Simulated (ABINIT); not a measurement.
# Beyond one shot: BN (P6_3/mmc), part 2 of 3

How far does self-consistency move the gap of BN (P6_3/mmc)?

ABINIT 10.8.3; PBE and many-body steps on it, plane waves. Known limits of the many-body steps: not at the basis limit; coarse k mesh.

So far. Step 4 (G0W0): The gap on the mesh goes from 4.31 eV to 5.55 eV, a correction of +1.24 eV. Step 5 (QSGW, cycle 1): Against G0W0 in ABINIT (6×6×2 mesh, 66 bands, screening to 136.1 eV, Godby-Needs plasmon pole), the gap moves by +0.269 eV.

### 6. Screening, 6×6×2 mesh, 66 bands, screening to 136.1 eV

This step: RPA screening on PBE, plane waves, norm-conserving pseudopotentials.

The input, run.abi:

```
acell 3*1.0 Angstrom
rprim 
  2.503989999987 0.000000000003 0.000000000000
  -1.251994999996 2.168518950810 0.000000000000
  0.000000000000 0.000000000000 6.661200000000
ntypat 2
znucl 5 7
natom 4
typat 1 1 2 2
xred 
  0.333333333333 0.666666666667 0.250000000000
  0.666666666667 0.333333333333 0.750000000000
  0.333333333333 0.666666666667 0.750000000000
  0.666666666667 0.333333333333 0.250000000000
pp_dirpath "pseudos"
pseudos "B.upf, N.upf"
ecut 36
ngkpt 6 6 2
nshiftk 1
shiftk 0 0 0
kptopt 1
chksymbreak 0
istwfk *1
occopt 1
irdwfk 1
optdriver 3
nband 66
ecuteps 5
inclvkb 2
awtr 1
symchi 1
gwcalctyp 28
mbpt_sciss 1.881 eV
nqptdm 1
qptdm 
  0 0 0
indata_prefix "in"
outdata_prefix "out"
tmpdata_prefix "tmp"
```

Command:

```
> OMP_NUM_THREADS=1 mpirun -n 8 abinit run.abi > log
```

The log of the run:

```text
.Version 10.8.3 of ABINIT. v10.8.2 released Aug 2026.

 Symmetries : space group P6_3/m m c (#194); Bravais hP (primitive hexag.)
[... echo of the input left out ...]
== DATASET  1 ==================================================================
-   mpi_nproc: 8, omp_nthreads: 1 (-1 if OMP is not activated)

--- !DatasetInfo
iteration_state: {dtset: 1, }
dimensions: {natom: 4, nkpt: 14, mband: 66, nsppol: 1, nspinor: 1, nspden: 1, mpw: 2542, }
cutoff_energies: {ecut:  36.0, pawecutdg:  -1.0, }
electrons: {nelect:   1.60000000E+01, charge:   0.00000000E+00, occopt:   1.00000000E+00, tsmear:   1.00000000E-02, }

 SCREENING: Calculation of the susceptibility and dielectric matrices

 Based on a program developped by R.W. Godby, V. Olevano, G. Onida, and L. Reining.
 Incorporated in ABINIT by V. Olevano, G.-M. Rignanese, and M. Torrent.
.Using double precision arithmetic ; gwpc =  8

[... cell and pseudopotentials left out ...]
--------------------------------------------------------------------------------

 ==== K-mesh for the wavefunctions ====
 Number of points in the irreducible wedge :    14
[... list of points left out ...]
 Together with 24 symmetry operations and time-reversal symmetry
 yields    72 points in the full Brillouin Zone.

 ==== Q-mesh for the screening function ====
 Number of points in the irreducible wedge :    14
[... list of points left out ...]
 Together with 24 symmetry operations and time-reversal symmetry
 yields    72 points in the full Brillouin Zone.

 setmesh: FFT mesh size selected  =    15x   15x   48
          total number of points  =        10800

 vcoul_init : cutoff-mode = AUXILIARY_FUNCTION
 q-points for optical limit:   1
     1)      0.000010    0.000020    0.000030

 Dielectric matrix will be calculated only for some
 selected q points provided by the user through the input variables
 nqptdm and qptdm

- screening: taking advantage of time-reversal symmetry
- Maximum band index for partially occupied states nbvw = 8
- Remaining bands to be divided among processors   nbcw = 58
- Number of bands treated by each node ~7

 rdqps: reading QP wavefunctions of the previous step
        looking for file in_QPS
 file not found, 1st iteration initialized with KS eigenelements

 screening : performing a first self-consistency
 update of the energies in W by a scissor operator
 applying a scissor operator of [eV] :   1.881

 Number of electrons calculated from density =   16.0000; Expected =   16.0000
 average of density, n =  0.065550
 r_s =    1.5386
 omega_plasma =   24.6969 [eV]

 calculating chi0 at frequencies [eV] :
  1    0.000000E+00    0.000000E+00
  2    0.000000E+00    2.469694E+01

--------------------------------------------------------------------------------
  q-point number  1        q = ( 0.000000, 0.000000, 0.000000) [r.l.u.]
--------------------------------------------------------------------------------
[... chi0 elements left out ...]
 For q-point:  0.000010 0.000020 0.000030
  dielectric constant =   3.6588
  dielectric constant without local fields =   3.8891

  Average fulfillment of the sum rule on Im[epsilon] for q-point    1 :     80.67  [%]
[... wings left out ...]
== END DATASET(S) ==============================================================
================================================================================

 -outvars: echo values of variables after computation  --------
           etotal      0.0000000000E+00
            nband          66
             nkpt          14
          spgroup         194
 [... the other variables as echoed above ...]

 Calculation completed.
```

The job ended after 2.9 s (8 MPI ranks of Arm Neoverse V2, shared host; peak memory 0.12 GiB; 22 s of CPU time).

Numbers from this step:

| Property | Result |
| --- | --- |
| ε∞ with local fields, on this mesh, along the program's q direction | 3.659 |
| the same without local fields | 3.889 |
| plasma frequency | 24.70 eV |
| plane waves in the screening matrix | 139 |

This screening uses the functional's bands under a rigid shift, the mean opening of the cycle before.

### 7. Screening, 6×6×2 mesh, 66 bands, screening to 136.1 eV

This step: RPA screening on PBE from quasiparticle energies and orbitals, plane waves, norm-conserving pseudopotentials.

run.abi, as its differences from that of step 6:

```diff
@@ -31,7 +31,19 @@
 symchi 1
+irdqps 1
 gwcalctyp 28
-mbpt_sciss 1.881 eV
-nqptdm 1
+nqptdm 13
 qptdm 
-  0 0 0
+  0.1666666667 0.0000000000 0.0000000000
+  0.3333333333 0.0000000000 0.0000000000
+  0.5000000000 0.0000000000 0.0000000000
+  0.1666666667 0.1666666667 0.0000000000
+  0.3333333333 0.1666666667 0.0000000000
+  0.3333333333 0.3333333333 0.0000000000
+  0.0000000000 0.0000000000 0.5000000000
+  0.1666666667 0.0000000000 0.5000000000
+  0.3333333333 0.0000000000 0.5000000000
+  0.5000000000 0.0000000000 0.5000000000
+  0.1666666667 0.1666666667 0.5000000000
+  0.3333333333 0.1666666667 0.5000000000
+  0.3333333333 0.3333333333 0.5000000000
 indata_prefix "in"
```

The input, mrgscr.stdin:

```
2
merged
q0_SCR
out_SCR
1
```

Command:

```
> OMP_NUM_THREADS=1 mpirun -n 8 abinit run.abi > log; mrgscr < mrgscr.stdin
```

The log of the run:

```text
.Version 10.8.3 of ABINIT. v10.8.2 released Aug 2026.

 Symmetries : space group P6_3/m m c (#194); Bravais hP (primitive hexag.)
[... echo of the input left out ...]
== DATASET  1 ==================================================================
-   mpi_nproc: 8, omp_nthreads: 1 (-1 if OMP is not activated)

--- !DatasetInfo
iteration_state: {dtset: 1, }
dimensions: {natom: 4, nkpt: 14, mband: 66, nsppol: 1, nspinor: 1, nspden: 1, mpw: 2542, }
cutoff_energies: {ecut:  36.0, pawecutdg:  -1.0, }
[...]
q-point number  1        q = ( 0.166667, 0.000000, 0.000000) [r.l.u.]
--------------------------------------------------------------------------------
[... chi0 elements left out ...]
  Average fulfillment of the sum rule on Im[epsilon] for q-point    2 :     95.99  [%]

--------------------------------------------------------------------------------
  q-point number  2        q = ( 0.333333, 0.000000, 0.000000) [r.l.u.]
--------------------------------------------------------------------------------
[... chi0 elements left out ...]
  Average fulfillment of the sum rule on Im[epsilon] for q-point    3 :     84.64  [%]

 [... 11 further q-points ...]
```

Wall time 7.2 s (8 MPI ranks); peak memory 0.85 GiB.

Numbers from this step:

| Item | Value |
| --- | --- |
| plasma frequency | 24.70 eV |
| plane waves in the screening matrix | 139 |

This screening reads the quasiparticle levels of the cycle before.

### 8. QSGW, cycle 2

The corrected levels of the last cycle go back in.

This step: QSGW on PBE, plane waves, norm-conserving pseudopotentials.

run.abi, as its differences from that of step 7:

```diff
@@ -25,12 +25,10 @@
 irdwfk 1
-optdriver 3
+optdriver 4
 nband 66
-ecuteps 5
-inclvkb 2
-awtr 1
-symchi 1
-irdqps 1
 gwcalctyp 28
-nqptdm 13
-qptdm 
+ecutsigx 36
+symsigma 0
+nkptgw 14
+kptgw 
+  0.0000000000 0.0000000000 0.0000000000
   0.1666666667 0.0000000000 0.0000000000
@@ -48,2 +46,21 @@
   0.3333333333 0.3333333333 0.5000000000
+bdgw 
+  1 14
+  1 14
+  1 14
+  1 14
+  1 14
+  1 14
+  1 14
+  1 14
+  1 14
+  1 14
+  1 14
+  1 14
+  1 14
+  1 14
+ecuteps 5
+irdscr 1
+ppmodel 1
+irdqps 1
 indata_prefix "in"
```

Command:

```
> OMP_NUM_THREADS=1 mpirun -n 8 abinit run.abi > log
```

The log of the run:

```text
.Version 10.8.3 of ABINIT. v10.8.2 released Aug 2026.

 Symmetries : space group P6_3/m m c (#194); Bravais hP (primitive hexag.)
[... echo of the input left out ...]
== DATASET  1 ==================================================================
-   mpi_nproc: 8, omp_nthreads: 1 (-1 if OMP is not activated)

--- !DatasetInfo
iteration_state: {dtset: 1, }
dimensions: {natom: 4, nkpt: 14, mband: 66, nsppol: 1, nspinor: 1, nspden: 1, mpw: 2542, }
cutoff_energies: {ecut:  36.0, pawecutdg:  -1.0, }
[...]
.  kptgw no:  3; Maximum DeltaE = (  -0.788  -0.008) for band index:  1
[...]
.  kptgw no: 13; Maximum DeltaE = (  -0.767   0.014) for band index:  2
.  kptgw no: 14; Maximum DeltaE = (  -0.732   0.001) for band index:  2

== END DATASET(S) ==============================================================
================================================================================

 -outvars: echo values of variables after computation  --------
           etotal      0.0000000000E+00
            nband          66
             nkpt          14
          spgroup         194
 [... the other variables as echoed above ...]

 Calculation completed.
```

Run time: 48 s. Hardware: 8 MPI ranks; peak memory 2 GiB; 6.3 min of CPU time.

Numbers from this step:

- quasiparticle gap on the mesh: 6.344 eV
- gap of the density functional on the mesh: 4.314 eV
- k of the valence top: 0.3333, 0.3333, 0.5
- k of the conduction bottom: 0.5, 0, 0
- least direct quasiparticle gap on the computed points: 6.853 eV

Against the cycle before, the gap moves by +0.522 eV.

### 9. Screening, 6×6×2 mesh, 66 bands, screening to 136.1 eV

This step: RPA screening on PBE, plane waves, norm-conserving pseudopotentials.

The input, run.abi:

```
acell 3*1.0 Angstrom
rprim 
  2.503989999987 0.000000000003 0.000000000000
  -1.251994999996 2.168518950810 0.000000000000
  0.000000000000 0.000000000000 6.661200000000
ntypat 2
znucl 5 7
natom 4
typat 1 1 2 2
xred 
  0.333333333333 0.666666666667 0.250000000000
  0.666666666667 0.333333333333 0.750000000000
  0.333333333333 0.666666666667 0.750000000000
  0.666666666667 0.333333333333 0.250000000000
pp_dirpath "pseudos"
pseudos "B.upf, N.upf"
ecut 36
ngkpt 6 6 2
nshiftk 1
shiftk 0 0 0
kptopt 1
chksymbreak 0
istwfk *1
occopt 1
irdwfk 1
optdriver 3
nband 66
ecuteps 5
inclvkb 2
awtr 1
symchi 1
gwcalctyp 28
mbpt_sciss 2.332 eV
nqptdm 1
qptdm 
  0 0 0
indata_prefix "in"
outdata_prefix "out"
tmpdata_prefix "tmp"
```

The log of the run:

```text
.Version 10.8.3 of ABINIT. v10.8.2 released Aug 2026.

 Symmetries : space group P6_3/m m c (#194); Bravais hP (primitive hexag.)
[... echo of the input left out ...]
== DATASET  1 ==================================================================
-   mpi_nproc: 8, omp_nthreads: 1 (-1 if OMP is not activated)

--- !DatasetInfo
iteration_state: {dtset: 1, }
dimensions: {natom: 4, nkpt: 14, mband: 66, nsppol: 1, nspinor: 1, nspden: 1, mpw: 2542, }
cutoff_energies: {ecut:  36.0, pawecutdg:  -1.0, }
[...]
[... chi0 elements left out ...]
 For q-point:  0.000010 0.000020 0.000030
  dielectric constant =   3.5533
  dielectric constant without local fields =   3.7705

  Average fulfillment of the sum rule on Im[epsilon] for q-point    1 :     81.91  [%]
[... wings left out ...]
== END DATASET(S) ==============================================================
================================================================================

 -outvars: echo values of variables after computation  --------
           etotal      0.0000000000E+00
            nband          66
             nkpt          14
          spgroup         194
 [... the other variables as echoed above ...]

 Calculation completed.
```

Run time: 2.9 s. Hardware: 8 MPI ranks; peak memory 0.12 GiB.

Numbers from this step:

```yaml
eps_infinity_with_local_fields_on_this_mesh_along_the_program_s_q_direction: 3.553
the_same_without_local_fields: 3.771
plasma_frequency: 24.70 eV
plane_waves_in_the_screening_matrix: 139
```

This screening uses the functional's bands under a rigid shift, the mean opening of the cycle before.

### 10. Screening, 6×6×2 mesh, 66 bands, screening to 136.1 eV

This step: RPA screening on PBE from quasiparticle energies and orbitals, plane waves, norm-conserving pseudopotentials.

run.abi, as its differences from that of step 9:

```diff
@@ -31,7 +31,19 @@
 symchi 1
+irdqps 1
 gwcalctyp 28
-mbpt_sciss 2.332 eV
-nqptdm 1
+nqptdm 13
 qptdm 
-  0 0 0
+  0.1666666667 0.0000000000 0.0000000000
+  0.3333333333 0.0000000000 0.0000000000
+  0.5000000000 0.0000000000 0.0000000000
+  0.1666666667 0.1666666667 0.0000000000
+  0.3333333333 0.1666666667 0.0000000000
+  0.3333333333 0.3333333333 0.0000000000
+  0.0000000000 0.0000000000 0.5000000000
+  0.1666666667 0.0000000000 0.5000000000
+  0.3333333333 0.0000000000 0.5000000000
+  0.5000000000 0.0000000000 0.5000000000
+  0.1666666667 0.1666666667 0.5000000000
+  0.3333333333 0.1666666667 0.5000000000
+  0.3333333333 0.3333333333 0.5000000000
 indata_prefix "in"
```

mrgscr.stdin is that of step 7.

Command:

```
> OMP_NUM_THREADS=1 mpirun -n 8 abinit run.abi > log; mrgscr < mrgscr.stdin
```

The log of the run:

```text
.Version 10.8.3 of ABINIT. v10.8.2 released Aug 2026.

 Symmetries : space group P6_3/m m c (#194); Bravais hP (primitive hexag.)
[... echo of the input left out ...]
== DATASET  1 ==================================================================
-   mpi_nproc: 8, omp_nthreads: 1 (-1 if OMP is not activated)

--- !DatasetInfo
iteration_state: {dtset: 1, }
dimensions: {natom: 4, nkpt: 14, mband: 66, nsppol: 1, nspinor: 1, nspden: 1, mpw: 2542, }
cutoff_energies: {ecut:  36.0, pawecutdg:  -1.0, }
[...]
q-point number  1        q = ( 0.166667, 0.000000, 0.000000) [r.l.u.]
--------------------------------------------------------------------------------
[... chi0 elements left out ...]
  Average fulfillment of the sum rule on Im[epsilon] for q-point    2 :     96.85  [%]

--------------------------------------------------------------------------------
  q-point number  2        q = ( 0.333333, 0.000000, 0.000000) [r.l.u.]
--------------------------------------------------------------------------------
[... chi0 elements left out ...]
  Average fulfillment of the sum rule on Im[epsilon] for q-point    3 :     85.45  [%]

 [... 11 further q-points ...]
```

It took 7.2 s on 8 MPI ranks; peak memory 0.85 GiB.

This step gave:

```
plasma frequency                    : 24.70 eV
plane waves in the screening matrix : 139
```

This screening reads the quasiparticle levels of the cycle before.

### 11. QSGW, cycle 3

This step: QSGW on PBE, plane waves, norm-conserving pseudopotentials.

run.abi, as its differences from that of step 10:

```diff
@@ -25,12 +25,10 @@
 irdwfk 1
-optdriver 3
+optdriver 4
 nband 66
-ecuteps 5
-inclvkb 2
-awtr 1
-symchi 1
-irdqps 1
 gwcalctyp 28
-nqptdm 13
-qptdm 
+ecutsigx 36
+symsigma 0
+nkptgw 14
+kptgw 
+  0.0000000000 0.0000000000 0.0000000000
   0.1666666667 0.0000000000 0.0000000000
@@ -48,2 +46,21 @@
   0.3333333333 0.3333333333 0.5000000000
+bdgw 
+  1 14
+  1 14
+  1 14
+  1 14
+  1 14
+  1 14
+  1 14
+  1 14
+  1 14
+  1 14
+  1 14
+  1 14
+  1 14
+  1 14
+ecuteps 5
+irdscr 1
+ppmodel 1
+irdqps 1
 indata_prefix "in"
```

Command:

```
> OMP_NUM_THREADS=1 mpirun -n 8 abinit run.abi > log
```

The log of the run:

```text
.Version 10.8.3 of ABINIT. v10.8.2 released Aug 2026.

 Symmetries : space group P6_3/m m c (#194); Bravais hP (primitive hexag.)
[... echo of the input left out ...]
== DATASET  1 ==================================================================
-   mpi_nproc: 8, omp_nthreads: 1 (-1 if OMP is not activated)

--- !DatasetInfo
iteration_state: {dtset: 1, }
dimensions: {natom: 4, nkpt: 14, mband: 66, nsppol: 1, nspinor: 1, nspden: 1, mpw: 2542, }
cutoff_energies: {ecut:  36.0, pawecutdg:  -1.0, }
[...]
.  kptgw no:  3; Maximum DeltaE = (   0.196   0.000) for band index: 11
[...]
.  kptgw no: 13; Maximum DeltaE = (   0.158  -0.000) for band index: 13
.  kptgw no: 14; Maximum DeltaE = (   0.260  -0.022) for band index: 14

== END DATASET(S) ==============================================================
================================================================================

 -outvars: echo values of variables after computation  --------
           etotal      0.0000000000E+00
            nband          66
             nkpt          14
          spgroup         194
 [... the other variables as echoed above ...]

 Calculation completed.
```

It took 47 s on 8 MPI ranks; peak memory 2 GiB.

This step gave:

```yaml
quasiparticle_gap_on_the_mesh: 6.257 eV
gap_of_the_density_functional_on_the_mesh: 4.314 eV
k_of_the_valence_top: 0.3333, 0.3333, 0.5
k_of_the_conduction_bottom: 0.5, 0, 0
least_direct_quasiparticle_gap_on_the_computed_points: 6.78 eV
```

Against the cycle before, the gap moves by −0.087 eV.

### 12. Screening, 6×6×2 mesh, 66 bands, screening to 136.1 eV

This step: RPA screening on PBE, plane waves, norm-conserving pseudopotentials.

The input, run.abi:

```
acell 3*1.0 Angstrom
rprim 
  2.503989999987 0.000000000003 0.000000000000
  -1.251994999996 2.168518950810 0.000000000000
  0.000000000000 0.000000000000 6.661200000000
ntypat 2
znucl 5 7
natom 4
typat 1 1 2 2
xred 
  0.333333333333 0.666666666667 0.250000000000
  0.666666666667 0.333333333333 0.750000000000
  0.333333333333 0.666666666667 0.750000000000
  0.666666666667 0.333333333333 0.250000000000
pp_dirpath "pseudos"
pseudos "B.upf, N.upf"
ecut 36
ngkpt 6 6 2
nshiftk 1
shiftk 0 0 0
kptopt 1
chksymbreak 0
istwfk *1
occopt 1
irdwfk 1
optdriver 3
nband 66
ecuteps 5
inclvkb 2
awtr 1
symchi 1
gwcalctyp 28
mbpt_sciss 2.315 eV
nqptdm 1
qptdm 
  0 0 0
indata_prefix "in"
outdata_prefix "out"
tmpdata_prefix "tmp"
```

The log of the run:

```text
.Version 10.8.3 of ABINIT. v10.8.2 released Aug 2026.

 Symmetries : space group P6_3/m m c (#194); Bravais hP (primitive hexag.)
[... echo of the input left out ...]
== DATASET  1 ==================================================================
-   mpi_nproc: 8, omp_nthreads: 1 (-1 if OMP is not activated)

--- !DatasetInfo
iteration_state: {dtset: 1, }
dimensions: {natom: 4, nkpt: 14, mband: 66, nsppol: 1, nspinor: 1, nspden: 1, mpw: 2542, }
cutoff_energies: {ecut:  36.0, pawecutdg:  -1.0, }
[...]
[... chi0 elements left out ...]
 For q-point:  0.000010 0.000020 0.000030
  dielectric constant =   3.5571
  dielectric constant without local fields =   3.7748

  Average fulfillment of the sum rule on Im[epsilon] for q-point    1 :     81.86  [%]
[... wings left out ...]
== END DATASET(S) ==============================================================
================================================================================

 -outvars: echo values of variables after computation  --------
           etotal      0.0000000000E+00
            nband          66
             nkpt          14
          spgroup         194
 [... the other variables as echoed above ...]

 Calculation completed.
```

It took 2.8 s on 8 MPI ranks; peak memory 0.12 GiB.

This step gave:

* ε∞ with local fields, on this mesh, along the program's q direction: 3.557
* the same without local fields: 3.775
* plasma frequency: 24.70 eV
* plane waves in the screening matrix: 139

This screening uses the functional's bands under a rigid shift, the mean opening of the cycle before.

(Continued in part 3 of 3.)

[Paths, hosts, dates, memory and timing lines, banners, echoed tables and standing remarks are left out of the program output.]

[Logs are printed without paths, hosts, clocks, repeated set-up lines and the standing remarks that a program may print on its own settings, such as how far it seeks lower states.]

[Runs of the session that timed out or met a known fault of the program may be left out.]

[Hosts, paths, dates, database ids (printed as entryN), source tags and the programs' standing remarks are cut or masked in the printed files.]

[G0W0 gaps are taken among the corrected bands and points alone; a level outside them can change the order at an edge.]

[Where the unnamed code stands beside ABINIT at settings called matched, ABINIT's density can come from a denser mesh and the files from another edition; pairs whose starting gaps differed by over 0.03 eV were left out, so agreement reads better than it is.]
